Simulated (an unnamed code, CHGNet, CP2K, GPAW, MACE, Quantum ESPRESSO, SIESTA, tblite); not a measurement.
## Glassy 86SiO2-5SrO-5ZnO-5MgO (mol %) (63 atoms) in other programs, against a plane-wave reference

Wanted: errors of other methods on glassy 86SiO2-5SrO-5ZnO-5MgO (mol %) (63 atoms). A plane-wave run serves as the reference.

Main program and level: unnamed code; Kohn-Sham DFT, PBE, PAW, plane waves.

### 1. The structure

The cell holds 63 atoms: 19 Si, 1 Sr, 1 Zn, 1 Mg and 41 O. Cell: a = 9.658 Å, b = 9.658 Å, c = 9.658 Å, α = 90.0°, β = 90.0°, γ = 90.0°. 63 atoms (19 Si, 1 Sr, 1 Zn, 1 Mg, 41 O) placed at random at 2.44 g/cm³, melted at 4000 K for 10 ps at fixed volume with the Morse and Coulomb pair potential with partial charges (Pedone, Malavasi, Menziani, Cormack and Segre, J. Phys. Chem. B 110, 11780 (2006)). Quenched from 4000 K to 300 K at 50 K/ps and fixed volume, held 10 ps at zero pressure. Then every atom was moved at random, 0.05 Å r.m.s. a Cartesian component.

### 2. Reference: unnamed code, plane waves

The PAW files are the set soft_2.

input.yaml

```yaml
crystal:
  lattice:
    - [9.65803, 0.0, 0.0]
    - [0.0, 9.65803, 0.0]
    - [0.0, 0.0, 9.65803]
  atoms:
    - { symbol: Si, position: [0.59793, 0.17999, 0.24857] }
    - { symbol: Si, position: [0.81804, 0.77629, 0.57151] }
    - { symbol: Si, position: [0.35836, 0.01001, 0.08947] }
    - { symbol: Si, position: [0.28479, 0.52112, 0.0535] }
    [... 53 atom lines left out ...]
    - { symbol: O, position: [0.38085, 0.97084, 0.93674] }
    - { symbol: O, position: [0.90506, 0.93914, 0.28006] }
    - { symbol: O, position: [0.9465, 0.94509, 0.01073] }
    - { symbol: O, position: [0.49783, 0.20893, 0.85081] }
    - { symbol: O, position: [0.7007, 0.22484, 0.11974] }
    - { symbol: O, position: [0.96431, 0.24781, 0.1066] }
kpoints:
  mp_grid: { grid: [1, 1, 1] }
hamiltonian:
  xc: pbe
scf:
  occupations: { method: fermi_dirac, width: 0.05 }
output:
  forces: true
  eigenvalues: true
  populations: true
  stress: true
```

Command:

```sh
dft run input.yaml --threads 4 --pin off --max-ram 8192MiB --backend cpu --events-out ev --progress --plain --runs-dir out
```

Numbers of over 12 decimals in the logs are rounded to 6 here.

The log of the run:

```text
[...]
Pseudopotentials: kind: paw
Pseudopotential: Si, paw, valence charge 4, recommended cutoff 420 eV (normal), Si.paw
Pseudopotential: Sr, paw, valence charge 10, recommended cutoff 420 eV (normal), Sr.paw
Pseudopotential: Zn, paw, valence charge 12, recommended cutoff 420 eV (normal), Zn.paw
Pseudopotential: Mg, paw, valence charge 10, recommended cutoff 420 eV (normal), Mg.paw
Pseudopotential: O, paw, valence charge 6, recommended cutoff 420 eV (normal), O.paw
[...]
Crystal: 63 atoms, lattice volume = 900.877 Å³
Basis set: ecut = 420 eV, 17557 PW (Γ), exchange–correlation on 144×144×144 points (8 copies of the dense FFT grid, shifted against one another)
Bands: 240, of which v1, the nominal top of the filled ones, is band 177 counted from 1 (176 counted from 0)
Symmetry: 1 space group operations
Space group: P1 (ITA 1), of the structure as read, at distance tolerance 9.7e-5 Å
k-points: 1
[...]
Initial density: superposition of atomic densities (neutral atoms: chi_scale 0, normalization atom), corrected by the library's trained network
Initial wavefunctions: pseudopotential atomic-orbital guess
[...]
SCF iter   1: F=—  HF=-44186.409575 eV  |F-HF|=—  |Δ(HF+E_count)|=         —  Δρ=2.41e-3  dr2=6.37e-2  ethr=1.77e-3  ⟨swp⟩=8.0  Hψ=1282  notcnv=0  defer=9
preconditioner: auto → Resta (q_TF=auto, 2.335 Å⁻¹)  ε∞=3.1  [insulator: Δε(μ)=2.627 eV  Ē_g=15.682 eV  σ=0.050 eV  W_gap=1.00  n_scr=178 (ndim 8)  ℏωp=22.9 eV  f_vac=0.189  D(μ)=0.00/eV (n_scr^D=0)  ε∞_Penn≈3.1]
[...]
SCF iter   8: F=—  HF=-44186.407548 eV  |F-HF|=—  |Δ(HF+E_count)|=   1.33e-7  Δρ=6.09e-6  dr2=3.35e-7  ethr=7.55e-10  ⟨swp⟩=2.0  Hψ=354  notcnv=0  defer=58
SCF iter   9: F=-44186.407548 eV  HF=-44186.407548 eV  |F-HF|=1.10e-8  |Δ(HF+E_count)|=   1.42e-7  Δρ=2.61e-6  dr2=6.64e-8  ethr=2.82e-11  ⟨swp⟩=15.0  Hψ=1401  notcnv=0
SCF 1 converged in 9 iterations: F = -44186.407548 eV  dr2 = 6.64e-8
[...]
SCF converged after 9 iterations
Free energy (F): -44186.407548 eV
Harris-Foulkes:  -44186.407548 eV  (|F-HF|=1.10e-8)
Internal energy: -44186.407548 eV  (E = F + TS)
E sigma→0 (E₀):  -44186.407548 eV
Fermi energy:    4.914386 eV
--- Per-component energies (eV) ---
[...]
Σ components = -44186.407548   (vs F -44186.407548, Δ=0.00e0)
--- Forces (eV/Å), atoms counted from 1 ---
  atom   1  Si     0.75011635    -0.48640831    -3.16309310
  atom   2  Si    -2.95716967    -6.03131898    -0.91496388
  atom   3  Si    -4.64236628     2.21787306     4.84648567
  atom   4  Si     2.52248754    -3.94818204    -5.47606879
[...]
atom  63  O     -1.77457296     0.11675447     0.28068595
  max |Σ_I F_I| component: 1.94e-4 eV/Å
--- Stress (GPa, compression-positive) ---
        5.201665       0.949891       0.628789
        0.949890       6.075646      -0.325429
        0.628790      -0.325427       5.221590
  P = ⅓ Tr σ = 5.4996 GPa (54.996 kbar)
--- Band table (eV) ---
  k-point 0: bands = ["-71.3180", "-38.1831", "-38.0514", "-37.9740", [... 224 levels ...], "12.6145", "12.7010", "12.7947", "12.8636", "12.8847", "12.9583", "13.0017", "13.0889", "13.1458", "13.2640", "13.3059", "13.3847"]
--- Löwdin populations: 63 sites ---
  site symbol       q [e]
     0     Si      2.1752
     1     Si      2.2261
     2     Si      2.2013
[...]
62      O      6.7859
  spilling = 0.013090 (of n_electrons = 354.000000)
```

Elapsed: 8.3 s, on 4 threads of Arm Neoverse V1, shared host; peak memory 1 GiB; 31 s of CPU time.

Numbers from this run:

```yaml
free_energy: -44186.4075 eV
free_energy_per_atom: -701.3715 eV/atom
scf_cycles: 9
pressure: 5.5 GPa
r_m_s_force_component: 2.63 eV/Å
longest_force: 12.41 eV/Å
fermi_energy: 4.914 eV
spacing_of_highest_filled_and_lowest_empty_level: 2.478 eV
spilling_of_the_projection: 0.01309
```

Neighbours are counted within 2.16 Å (O-Si), 2.42 Å (O-Mg), 3.05 Å (O-Sr), 2.20 Å (O-Zn).

Length of the force by element and coordination:

```tsv
element	coordination	atoms	mean length of the force (eV/Å)	spread	least	most
Mg	all	1	1.83	0	1.83	1.83
O	all	41	3.34	2.04	0.478	8.98
O	2	38	3.36	2.09	0.478	8.98
O	3	3	3.03	1.17	1.46	4.24
Si	all	19	5.35	2.57	1.85	12.4
Sr	all	1	1.26	0	1.26	1.26
Zn	all	1	2.46	0	2.46	2.46
```

Löwdin charges by element and coordination (they lack the spilled electrons, 0.074 e an atom on average):

```tsv
element	coordination	atoms	mean charge (e)	spread	least	most
Mg	all	1	1.64	0	1.64	1.64
O	all	41	-0.83	0.0752	-1.06	-0.760
O	2	38	-0.825	0.0712	-1.06	-0.760
O	3	3	-0.894	0.0926	-1.03	-0.827
Si	all	19	1.77	0.0332	1.71	1.82
Sr	all	1	1.83	0	1.83	1.83
Zn	all	1	1.51	0	1.51	1.51
```

The levels nearest the highest filled one (over half full), pooled over k-points and spins:

```tsv
level less the highest filled one (eV)	occupation
-0.761	2
-0.714	2
-0.633	2
-0.565	2
-0.359	2
0	2
2.48	0
3.47	0
4.08	0
4.44	0
4.52	0
4.80	0
```

### 3. Structure statistics

Density 2.52 g/cm³, 14.30 Å³ an atom.

Pair distribution functions g(r), in bins of 0.2 Å:

```tsv
r (Å)	total	O-O	O-Si	O-Mg	O-Sr	O-Zn	Si-Si
1.40	0.34	0.00	0.86	0.00	0.00	0.00	0.00
1.60	4.10	0.00	10.44	0.00	0.00	0.00	0.00
1.80	0.88	0.00	2.12	0.00	0.00	2.48	0.00
2.00	0.13	0.00	0.00	4.49	0.00	2.03	0.00
2.20	0.11	0.00	0.00	1.76	0.00	3.62	0.00
2.40	0.46	0.94	0.00	0.00	3.04	0.00	0.00
2.60	1.96	4.50	0.00	0.00	0.00	1.22	0.29
2.80	0.82	1.66	0.17	0.00	1.18	0.00	0.24
3.00	0.50	0.52	0.10	0.00	0.00	0.00	2.22
3.20	0.95	0.67	0.52	1.79	0.86	0.00	3.91
3.40	0.72	0.74	0.64	0.00	1.53	1.47	0.54
3.60	0.97	0.91	1.14	1.37	1.35	1.35	0.15
3.80	0.98	0.56	1.71	0.63	0.00	0.58	0.14
4.00	1.20	0.58	1.97	1.06	0.00	2.74	0.61
4.20	1.53	0.90	2.52	0.00	1.48	1.45	0.78
4.40	0.90	0.77	0.77	2.70	1.36	1.36	1.44
4.60	0.92	0.96	0.67	1.65	1.63	1.25	1.42
```

Bonds by pair of elements; cutoffs follow the first minimum of g(r), held within bounds set by covalent radii, and pairs that aren't listed don't count as bonded:

```tsv
pair A-B	cutoff (Å)	bonds	mean length (Å)	spread (Å)	shortest (Å)	B about A	A about B
O-Si	2.16	76	1.62	0.078	1.43	1.85	4
O-Mg	2.42	3	2.07	0.138	1.91	0.073	3
O-Sr	3.05	3	2.51	0.171	2.31	0.073	3
O-Zn	2.2	3	2.02	0.109	1.86	0.073	3
```

How many atoms have how many bonded neighbours:

```tsv
element	mean	2	3	4
Mg	3	0	1	0
O	2.07	38	3	0
Si	4	0	0	19
Sr	3	0	1	0
Zn	3	0	1	0
```

Oxygen atoms by the number of network formers (Si, P, Ge, B, Al, As, Ga) bound to them:

```tsv
network formers bound to O	O atoms	per cent
0	0	0
1	6	14.6
2	35	85.4
```

Network units: each former by its oxygen neighbours and how many of them bridge to another former:

```tsv
former	O neighbours	bridging O	atoms
Si	4	3	6
Si	4	4	13
```

Rings of the network by King's shortest-path rule, up to 12 atoms, one path for each pair of neighbours; H, halogens, alkali and alkaline-earth atoms are left out, and the last column divides by all other atoms, bonded or not:

```tsv
ring size (atoms)	rings	per network atom
8	2	0.033
10	8	0.131
12	10	0.164
```

### 4. The ladder

The programs:
- CHGNet: machine-learned potential, published weights.
- CP2K 2026.2: Gaussian basis with GTH pseudopotentials and a plane-wave density; labels give functional, basis (MOLOPT sets; SR short-range, UZH the newer set with its own potentials), grid cutoff/relative cutoff and solver (OT: orbital transformation; TRS4, TC2, SIGN: linear-scaling purification with its sparsity filter), or its built-in tight binding.
- GPAW 26.7.0: PAW with atomic orbitals (LCAO), plane waves or a real-space grid of spacing h.
- MACE: machine-learned potential, published weights.
- Quantum ESPRESSO 7.5: plane waves; labels (QE) give functional, pseudopotential set and cutoffs of waves/density.
- SIESTA 5.4.2: numerical atomic orbitals, whose automatically made sets are far from complete, with PseudoDojo norm-conserving potentials that we converted to its format (checked against plane waves on the same files for H, C, O, Si, Ge and Ca alone); labels give functional, basis size, energy shift and mesh cutoff.
- tblite 0.8.0: extended tight binding, driven from Python.

All use the same cell and atoms; the electronic-structure runs use the same k-mesh, and an electronic temperature of 580 K (0.05 eV) where levels are smeared.

Differences are against the plane-wave reference, forces as r.m.s. over components; share is that over the reference's r.m.s. force, slope the least-squares factor from reference forces to these. Total energies of different programs have different zeros and aren't compared.

```tsv
run	Δ force, r.m.s. (meV/Å)	share (%)	slope	Δ pressure (GPa)	Δ gap (eV)	cores	CPU time	memory (GiB)
reference	-	-	-	-	-	4	31 s	1.0
CHGNet 0.3.0 potential	177	6.74	1.000	0.159	-	1	-	-
CP2K PBE, DZVP-MOLOPT-SR, 1200/50 Ry, TRS4 filter 1e-03, SCF 1e-04 (coarse)	320	12.2	0.977	0.751	-	2	-	-
CP2K PBE, DZVP-MOLOPT-SR, 1200/50 Ry, diagonalisation	118	4.47	0.991	0.0656	-0.0358	2	-	-
CP2K PBE, DZVP-MOLOPT-SR, 420/50 Ry, diagonalisation (coarse)	452	17.2	0.988	0.0682	-0.0485	2	-	-
GPAW PBE, LCAO dzp, h 0.18 Å	398	15.1	1.100	-	-0.208	1	-	-
GPAW PBE, LCAO dzp, h 0.25 Å (coarse)	416	15.8	1.100	-	-0.215	1	-	-
GPAW PBE, LCAO sz(dzp), h 0.18 Å (coarse)	1072	40.8	1.211	-	-0.507	1	-	-
GPAW PBE, LCAO szp(dzp), h 0.18 Å (coarse)	390	14.8	1.087	-	-0.409	1	-	-
MACE MP-0b3 medium potential	102	3.89	0.998	-0.0535	-	1	-	-
MACE MPA-0 medium potential	101	3.85	1.004	-0.0066	-	1	-	-
QE PBE, sssp-1.3.0-efficiency, 60/480 Ry	58.9	2.24	1.020	0.297	-0.0056	2	-	-
SIESTA PBE, DZP, shift 0.01 Ry, mesh 500 Ry	267	10.1	1.049	2.31	-0.159	2	-	-
tblite GFN1-xTB	644	24.5	0.884	3.11	-	1	-	-
```

Rows marked coarse were listed beforehand as settings not expected to be converged; some can still land near the reference.

CPU time is summed over cores on a shared host, where runs went side by side, so it is rough.

Runs without a result: CP2K GFN1-xTB, diagonalisation (not converged, the SCF not settling).

Mean charges by element (e), by run and scheme:

```tsv
run	scheme	Si	Sr	Zn	Mg	O
reference	Löwdin	+1.77	+1.83	+1.51	+1.64	-0.83
CP2K PBE, DZVP-MOLOPT-SR, 1200/50 Ry, diagonalisation	Mulliken	+0.84	+1.38	+0.87	+1.35	-0.48
CP2K PBE, DZVP-MOLOPT-SR, 1200/50 Ry, diagonalisation	Hirshfeld	+0.53	+0.69	+0.59	+0.70	-0.30
SIESTA PBE, DZP, shift 0.01 Ry, mesh 500 Ry	Hirshfeld	+0.40	+0.74	+0.90	+0.64	-0.24
tblite GFN1-xTB	Mulliken	+0.88	-1.88	+1.04	+0.80	-0.41
```

The reference's Löwdin charges lack the electrons that the projection spills, 0.074 e an atom on average.

Within one program, basis, potentials and functional, energies share a zero. Each run against its twin at the usual cutoff or grid and solver:

```tsv
run	twin	Δ energy (meV/atom)	Δ force, r.m.s. (meV/Å)
CP2K PBE, DZVP-MOLOPT-SR, 1200/50 Ry, TRS4 filter 1e-03, SCF 1e-04	DZVP-MOLOPT-SR, 1200/50 Ry, diagonalisation	61.0	329
CP2K PBE, DZVP-MOLOPT-SR, 420/50 Ry, diagonalisation	DZVP-MOLOPT-SR, 1200/50 Ry, diagonalisation	-1.88	426
GPAW PBE, LCAO dzp, h 0.25 Å	LCAO dzp, h 0.18 Å	282	144
```

A second geometry, displaced anew (every atom was moved at random, 0.08 Å r.m.s. a Cartesian component), gives an energy difference that all programs can be tested on. The reference puts it at 214.4 meV/atom.

```tsv
run	energy less the first geometry's (meV/atom)	error (meV/atom)	force share at the second geometry (%)
CP2K PBE, DZVP-MOLOPT-SR, 1200/50 Ry, diagonalisation	212.0	-2.38	3.54
CHGNet 0.3.0 potential	217.5	3.14	4.99
MACE MPA-0 medium potential	216.1	1.74	2.75
tblite GFN1-xTB	210.9	-3.46	16.2
MACE MP-0b3 medium potential	216.4	2.03	3.32
SIESTA PBE, DZP, shift 0.01 Ry, mesh 500 Ry	225.0	10.6	7.11
QE PBE, sssp-1.3.0-efficiency, 60/480 Ry	218.8	4.46	2.51
GPAW PBE, LCAO dzp, h 0.18 Å	231.8	17.4	11.9
CP2K PBE, DZVP-MOLOPT-SR, 1200/50 Ry, TRS4 filter 1e-03, SCF 1e-04	237.9	23.5	11.0
GPAW PBE, LCAO sz(dzp), h 0.18 Å	237.7	23.4	26.2
CP2K PBE, DZVP-MOLOPT-SR, 420/50 Ry, diagonalisation	210.8	-3.60	11.2
GPAW PBE, LCAO dzp, h 0.25 Å	233.0	18.7	12.1
GPAW PBE, LCAO szp(dzp), h 0.18 Å	224.8	10.4	10.3
```

### 5. Results

```json
{
 "reference r.m.s. force component": "2.63 eV/Å",
 "nearest in forces": "QE PBE, sssp-1.3.0-efficiency, 60/480 Ry, 2.2 %",
 "farthest in forces": "GPAW PBE, LCAO sz(dzp), h 0.18 Å (coarse), 41 %"
}
```

PBE on plane waves or a grid with other potentials, cutoffs or grids, coarse settings apart, differs from the reference by 2.2 % (QE PBE, sssp-1.3.0-efficiency, 60/480 Ry) of the r.m.s. force; this holds the reference's own error, so differences of a few per cent don't tell which side is nearer the exact PBE result (QE's 60 Ry are 816 eV, against the reference's 420 eV). The PBE runs in local orbitals, coarse settings apart, differ by 4.5 % (CP2K PBE, DZVP-MOLOPT-SR, 1200/50 Ry, diagonalisation) to 15 % (GPAW PBE, LCAO dzp, h 0.18 Å); basis, grid and potentials can all enter. Tight binding differs by 24 % (tblite GFN1-xTB); it is another model, with fitted parameters of its own, and the xTB methods hold dispersion. Machine-learned potentials differ by 3.8 % (MACE MPA-0 medium potential) to 6.7 % (CHGNet 0.3.0 potential); they were trained on other programs' data. Runs with settings chosen to be coarse differ by 12 % (CP2K PBE, DZVP-MOLOPT-SR, 1200/50 Ry, TRS4 filter 1e-03, SCF 1e-04) to 41 % (GPAW PBE, LCAO sz(dzp), h 0.18 Å), their programs' other errors included. tblite GFN1-xTB: its pressure misses by +3.1 GPa. GPAW PBE, LCAO sz(dzp), h 0.18 Å stiffens the forces by a factor of 1.21 while following their directions (correlation 0.961); the slopes of the 4 GPAW runs lie between 1.09 and 1.21. At the same functional, gaps differ from the reference's 2.48 eV by between -0.51 and -0.01 eV. In pressure, SIESTA PBE, DZP, shift 0.01 Ry, mesh 500 Ry misses by +2.3 GPa, at the same functional. Charges hang on model, scheme and program or settings: among these rows the mean for Sr runs from -1.88 to +1.83 e, even in sign. The energy difference between the two geometries, 214 meV/atom in the reference, is met best by MACE MPA-0 medium potential (+1.74) and worst by CP2K PBE, DZVP-MOLOPT-SR, 1200/50 Ry, TRS4 filter 1e-03, SCF 1e-04 (coarse) (+23.5) and GPAW PBE, LCAO sz(dzp), h 0.18 Å (coarse) (+23.4). In the reference: filled and empty levels are parted by 2.48 eV (at Γ alone); a semilocal functional tends to put such gaps too low. In a disordered cell it changes from sample to sample, and tail or defect levels can set it. In the reference: mean Löwdin charges: Mg +1.64, O -0.83, Si +1.77, Sr +1.83, Zn +1.51 e (they miss 1.3 % of the electrons, so they add up to more than the cell's charge). Periodic xTB results under one method name differ between programs and library versions. Forces of 2.6 eV/Å r.m.s. are well above thermal ones: they come largely from the bond lengths of the classical model and from the random displacements, and they dominate the comparison. The potentials hold different valence shells: 354 electrons in the reference, 362 in SIESTA; this bears on differences. Machine-learned potentials mimic data converged in k, so the reference's own k-point error enters their differences. The quench rate of 50 K/ps is many orders above laboratory rates, so the cell is likely richer in defects and strain than a real sample. The network of bonds at the start is that of the classical potential that made the cell, and needn't be the one that DFT or experiment would give. The electronic-structure runs sample only Γ, in a cell whose shortest periodic width is 10 Å.

[Also dropped from logs without a mark: logging warnings of Python, and SIESTA's first energy breakdown and zero terms.]

[Logs are printed without paths, hosts, clocks, repeated set-up lines and the standing remarks that a program may print on its own settings, such as how far it seeks lower states.]

[Hosts, paths, dates, database ids (printed as entryN), source tags and the programs' standing remarks are cut or masked in the printed files.]
